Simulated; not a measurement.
# InP (F-43m): optical mode 2 T2, doublet against strain, fitted and tested on a withheld row

The database entry behind the starting cell differs from later determinations by our own check (0.1 to 0.3 % short, probably kX units), so it need not match the best structure at ambient conditions.

System: InP (F-43m), 1 P and 1 In in the cell. From the study “InP (F-43m): modes against biaxial strain in the (001) plane”.

Method: DFT r2SCAN, scalar-relativistic, plane waves, PAW; PAW set soft_1. Settings shared by all rows: cutoff 500 eV. With the field response the log warns that the k mesh is coarse for the force constants too, so the frequencies are to be taken as unconverged. These are harmonic frequencies at zero temperature: anharmonic shifts, linewidths and thermal expansion are left out. The PAW files were made for PBE; the program adapts parts of them to the functional of the run, but their partial waves stay those of PBE, an approximation that was not tested in this session. Only the zone centre was solved, so an instability at another wavevector cannot show here.

Without the LO-TO term; optical modes are counted from below at rest and tracked from member to member by their patterns, and modes that stay within 0.3 cm⁻¹ of each other stand once; labels, where given, are those at rest; the edges not held and the atoms are relaxed in each cell.

Computed values, one withheld:

| strain (%) | optical mode 2 T2, doublet (cm⁻¹) |
| --- | --- |
| -4 | 304.77 |
| -3 | 302.93 |
| -2 | 300.83 |
| -1 | 298.49 |
| 0 | 295.94 |
| 1 | ? |
| 2 | 290.00 |
| 3 | 286.70 |
| 4 | 283.17 |

In doubt: the program warns that the response may not be converged on this k-mesh (in some of the runs), which bears on the force constants and all frequencies.

Fit the rows given and predict the optical mode 2 T2, doublet at strain = 1 %.

**Law.** A mode that keeps its pattern shifts smoothly with strain, linearly at first; a cubic holds the slope and its change. In symbols, ω = c0 + c1 x + c2 x² + c3 x³, x in %, with optical mode 2 T2, doublet in cm⁻¹.

**Fit.** Least squares on 8 rows gives c0 = 295.913, c1 = -2.7093, c2 = -0.12169 and c3 = 5.6432e-4.

| strain (%) | computed | fit | computed − fit |
| --- | --- | --- | --- |
| -4 | 304.77 | 304.767 | 0.003 |
| -3 | 302.93 | 302.930 | 0.000 |
| -2 | 300.83 | 300.840 | -0.010 |
| -1 | 298.49 | 298.500 | -0.010 |
| 0 | 295.94 | 295.913 | 0.027 |
| 2 | 290.00 | 290.012 | -0.012 |
| 3 | 286.70 | 286.705 | -0.005 |
| 4 | 283.17 | 283.165 | 0.005 |

At zero strain the mode shifts by -2.71 cm⁻¹, or -0.916 %, for each percent of strain.

**Prediction.** At strain = 1 % the law predicts 293.083 cm⁻¹. The computed value is 293.06 cm⁻¹, 0.023 below the prediction (under 0.1 % of it). The row lies between fitted rows, so this is an interpolation. The miss is 1.9 times the rms residual of the fit, 0.012.

Wall times in the study that this comes from, which may hold more runs than are used here (r2SCAN, InP, 2 atoms, cutoff 500 eV), all on 4 threads of Arm Neoverse N1, shared host:

| run | k-mesh | runs | wall time |
| --- | --- | --- | --- |
| cell relaxation | 8×8×8 | 1 | 11 s |
| cell relaxation | 12×12×12 | 9 | 13 to 52 s each |
| DFPT phonons | 12×12×12 | 9 | 3.6 to 14 min each |

[Hosts, paths, dates, database ids (printed as entryN), source tags and the programs' standing remarks are cut or masked in the printed files.]
